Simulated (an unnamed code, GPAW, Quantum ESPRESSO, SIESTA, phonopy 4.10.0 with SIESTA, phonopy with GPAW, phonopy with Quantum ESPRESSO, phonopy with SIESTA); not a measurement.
# Beryllium (P6_3/mmc): bases and programs for finite displacements, part 2 of 2

Wanted: supercells of Beryllium (P6_3/mmc) of one size, with several sources of forces.

Quantum ESPRESSO 7.5; DFT LDA, scalar-relativistic, plane waves, JTH PAW pseudopotentials (first level; the others are named where they enter).

So far, highest frequency (cm⁻¹): step 5 (from forces to phonons, Quantum ESPRESSO LDA (own cell)) 716; step 8 (from forces to phonons, GPAW LDA (own cell)) 707.

### Step 11. Forces on displaced supercells, SIESTA LDA DZP (own cell)

Input file forces.py:

```python
import os
import numpy as np
from ase.io import read, write
from ase.units import Rydberg
from ase.calculators.siesta import Siesta
from ase.calculators.siesta.parameters import Species
from glob import glob

def calculator(label):
    return Siesta(label='siesta', directory=label, command='mpirun -n 4 siesta < PREFIX.fdf > PREFIX.out', xc='PW92', basis_set='DZP',
                  energy_shift=0.005 * Rydberg, mesh_cutoff=800 * Rydberg, spin='non-polarized', pseudo_path=os.path.abspath('pseudo'), symlink_pseudos=True,
                  species=[Species(symbol=e, basis_set='DZP', pseudopotential=e + '.psml') for e in ['Be']],
                  fdf_arguments={'kgrid.MonkhorstPack': ['9 0 0 0.0', '0 9 0 0.0', '0 0 5 0.0'], 'SCF.DM.Tolerance': 1e-6, 'MaxSCFIterations': 200, 'SCF.MustConverge': True,
                                 'ElectronicTemperature': '0.1 eV', 'SCF.Mixer.Weight': 0.2, 'SCF.Mixer.History': 8, 'Diag.ParallelOverK': True, 'PAO.Polarization.NonPerturbative': True,
                                 'Grid.CellSampling': ['0.5 0.5 0.0', '0.5 0.0 0.5', '0.0 0.5 0.5']})

forces = []
for name in sorted(glob('POSCAR-*')):
    atoms = read(name, format='vasp')
    atoms.calc = calculator(name.replace('POSCAR', 'disp'))
    forces.append(atoms.get_forces())
    print(name, 'energy', round(atoms.get_potential_energy(), 6), 'eV  largest force', round(float(abs(forces[-1]).max()), 5), 'eV/A', flush=True)
np.save('forces.npy', np.array(forces))
```

Input file POSCAR:

```
Be
 1.0000000000000000
     2.2272728927481129    0.0000000000000000    0.0000000000000000
    -1.1136364213740566    1.9288749207140756    0.0000000000000000
     0.0000000000000000    0.0000000000000000    3.5293477000000002
 Be 
   2
Direct
  0.3333333333333333  0.6666666666666665  0.2500000000000000
  0.6666666666666665  0.3333333333333333  0.7500000000000000
```

Input file displace.py:

```python
import phonopy
from phonopy.interface.calculator import read_crystal_structure, write_supercells_with_displacements

cell, info = read_crystal_structure('POSCAR', interface_mode='vasp')
ph = phonopy.Phonopy(cell, supercell_matrix=[2, 2, 2], primitive_matrix='P')
ph.generate_displacements(distance=0.02)
write_supercells_with_displacements('vasp', ph.supercell, ph.supercells_with_displacements)
ph.save('phonopy_disp.yaml')
print(len(ph.supercells_with_displacements), 'displaced supercells of', len(ph.supercell), 'atoms')
```

Launch:

```console
$ python displace.py
$ python forces.py
```

Numbers from this step:

* net force left over, by displaced cell: 1.30e-4 eV/Å

The largest force component is 0.19 eV/Å.

### Step 12. Force constants by phonopy, SIESTA LDA DZP (own cell)

Input file phonons.py:

```python
import numpy as np
import phonopy

ph = phonopy.load('phonopy_disp.yaml', produce_fc=False, is_nac=False)
f = np.load('forces.npy')
ph.forces = f - f.mean(axis=1, keepdims=True)
ph.produce_force_constants()
ph.symmetrize_force_constants()
ph.run_mesh([2, 2, 2], is_gamma_center=True)
for q, w, x in zip(ph.mesh.qpoints, ph.mesh.weights, ph.mesh.frequencies):
    print('q', np.round(q, 4), 'weight', w, 'THz', np.round(x, 3))
ph.run_mesh([15, 15, 15], is_gamma_center=True)
ph.run_thermal_properties(temperatures=[100, 300], cutoff_frequency=0.05)
for t, F, S, C in zip(*ph.thermal_properties.thermal_properties):
    print(f'T {t:.0f} K  F {F:.3f} kJ/mol  S {S:.3f} J/K/mol  Cv {C:.3f} J/K/mol')
```

Launch:

```console
$ python phonons.py
```

Numbers from this step:

- highest optical zone-centre mode (no LO-TO term): 773.1 cm⁻¹
- lowest optical zone-centre mode: 507.9 cm⁻¹
- lowest mode on the q mesh (acoustic ones at the zone centre apart): 379.2 cm⁻¹

No LO-TO term; unit eigenvectors of the mass-weighted matrix. Modes at Γ:

```csv
mode,frequency (cm⁻¹)
1,0.0
2,0.0
3,0.0
4,507.9
5,507.9
6,773.1
```

Frequencies (cm⁻¹) at each irreducible wavevector; negative means imaginary. Frequencies by wavevector:

```csv
q (fractions),star,mode 1,mode 2,mode 3,mode 4,mode 5,mode 6
0 0 0,1,0,0,0,507.9,507.9,773.1
-0.5 0 0,3,441.8,451.3,624.8,631.4,674.7,696.2
0 0 -0.5,1,379.2,379.2,379.2,379.2,540.1,540.1
-0.5 0 -0.5,3,540.1,540.1,564.1,564.1,735.1,735.1
```

The highest mode goes from 716 cm⁻¹ in the first level to 773 cm⁻¹, in a cell 0.5 % larger, far more than the cell should explain.

### Step 13. Side by side: Quantum ESPRESSO LDA JTH PAW 50 (own cell) and SIESTA LDA DZP (own cell)

Modes are paired by rank here, not by symmetry.

Numbers from this step:

| Property | Result |
| --- | --- |
| root-mean-square difference | 33.72 cm⁻¹ |
| largest difference | 59.22 cm⁻¹ |
| root-mean-square difference on the path | 34.5 cm⁻¹ |
| largest difference on the path | 59.2 cm⁻¹ |

The 12 of 21 modes that differ most. Frequencies side by side:

```csv
q (reciprocal lattice),mode,Quantum ESPRESSO LDA JTH PAW 50 (own cell) (cm⁻¹),SIESTA LDA DZP (own cell) (cm⁻¹)
0 0 0,4,481.8,507.9
0 0 0,6,715.7,773.1
-0.5 0 0,3,596.7,624.8
-0.5 0 0,4,599.8,631.4
-0.5 0 0,5,625.8,674.7
-0.5 0 0,6,638.6,696.2
-0.5 0 -0.5,1,513.8,540.1
-0.5 0 -0.5,2,513.8,540.1
-0.5 0 -0.5,3,537.3,564.1
-0.5 0 -0.5,4,537.3,564.1
-0.5 0 -0.5,5,675.9,735.1
-0.5 0 -0.5,6,675.9,735.1
```

Lines: Quantum ESPRESSO LDA JTH PAW 50 (own cell). Phonon branches along the path, in cm⁻¹:

```csv
point,branch 1,branch 2,branch 3,branch 4,branch 5,branch 6
Γ,0,0,0,482,482,716
halfway,273,298,418,545,584,674
M,423,435,597,600,626,639
halfway,461,473,579,606,615,647
K,524,524,537,602,602,660
halfway,311,351,454,569,598,660
Γ,0,0,0,482,482,716
halfway,210,210,286,456,456,666
A,369,369,369,369,519,519
halfway,447,447,475,475,592,592
L,514,514,537,537,676,676
halfway,516,516,565,565,672,672
H,521,521,593,593,667,667
halfway,465,465,498,498,609,609
A,369,369,369,369,519,519
L,514,514,537,537,676,676
halfway,450,482,572,575,642,668
M,423,435,597,600,626,639
H,521,521,593,593,667,667
halfway,523,523,552,634,634,640
K,524,524,537,602,602,660
```

The same for SIESTA LDA DZP (own cell):

```csv
point,branch 1,branch 2,branch 3,branch 4,branch 5,branch 6
Γ,0,0,0,508,508,773
M,442,451,625,631,675,696
K,545,545,573,644,644,709
Γ,0,0,0,508,508,773
A,379,379,379,379,540,540
L,540,540,564,564,735,735
H,544,544,640,640,718,718
A,379,379,379,379,540,540
L,540,540,564,564,735,735
M,442,451,625,631,675,696
H,544,544,640,640,718,718
K,545,545,573,644,644,709
```

Differences on the mesh leave out the acoustic modes at Γ and count each listed wavevector once.

The largest difference on the solved modes is 59.2 cm⁻¹, 8.3 % of the first level's highest frequency, between 676 and 735 cm⁻¹ as paired by rank.

### Step 14. The ladder

Results are set side by side.

No LO-TO term in any row. Ladder, by row:

```csv
level,volume (Å³/atom),highest (cm⁻¹),mean of the real modes (cm⁻¹),"deepest imaginary point, path included (cm⁻¹; 0: none)",zero-point energy (eV/cell),supercell
Quantum ESPRESSO LDA JTH PAW 50 (own cell),7.547,715.7,523.9,0,0.1949,2x2x2
GPAW LDA 650 (own cell),7.633,706.8,517.7,0,0.1925,2x2x2
SIESTA LDA DZP (own cell),7.581,773.1,555.7,0,0.2067,2x2x2
```

The highest mode spans 706.8 to 773.1 cm⁻¹ over the rows.

### Step 15. What came out

```
space group after relaxation                                                     : P6_3/mmc
highest optical zone-centre mode (no LO-TO term) (first level)                   : 715.7 cm⁻¹
lowest mode on the q mesh (acoustic ones at the zone centre apart) (first level) : 369.3 cm⁻¹
highest frequency, Quantum ESPRESSO LDA JTH PAW 50 (own cell)                    : 715.7 cm⁻¹
highest frequency, GPAW LDA 650 (own cell)                                       : 706.8 cm⁻¹
highest frequency, SIESTA LDA DZP (own cell)                                     : 773.1 cm⁻¹
```

**Reading.** Each in its own relaxed cell, GPAW LDA 650 misses Quantum ESPRESSO LDA JTH PAW 50 by 0.87 %, and SIESTA LDA DZP, the farthest, misses it by 4.7 % of its highest frequency (root mean square). With Quantum ESPRESSO LDA, Beryllium is stable on the wavevectors solved, and its spectrum reaches 716 cm⁻¹. GPAW LDA 650 (own cell) and SIESTA LDA DZP (own cell) stand 5.6 % apart by the same measure. Where modes are paired by rank, a crossing of modes can hide larger changes than these shares show. These are harmonic frequencies at zero temperature: anharmonic shifts and linewidths and thermal expansion are left out. In a metal the frequencies hang on the k mesh and the smearing, most of all near Kohn anomalies. The unnamed code's run uses PAW files made for PBE under another functional. The q mesh stands for a supercell only 4.5 Å across, so branches between the solved wavevectors are rough. The electrons are smeared by 0.1 eV in the forces, which acts like an electron temperature; in a metal or semimetal, modes can move by several per cent with it and with the k mesh.

[Host names and launcher messages were left out of these logs when they were recorded.]

[Logs are printed without paths, hosts, clocks, repeated set-up lines and the standing remarks that a program may print on its own settings, such as how far it seeks lower states.]

[Hosts, paths, dates, database ids (printed as entryN), source tags and the programs' standing remarks are cut or masked in the printed files.]
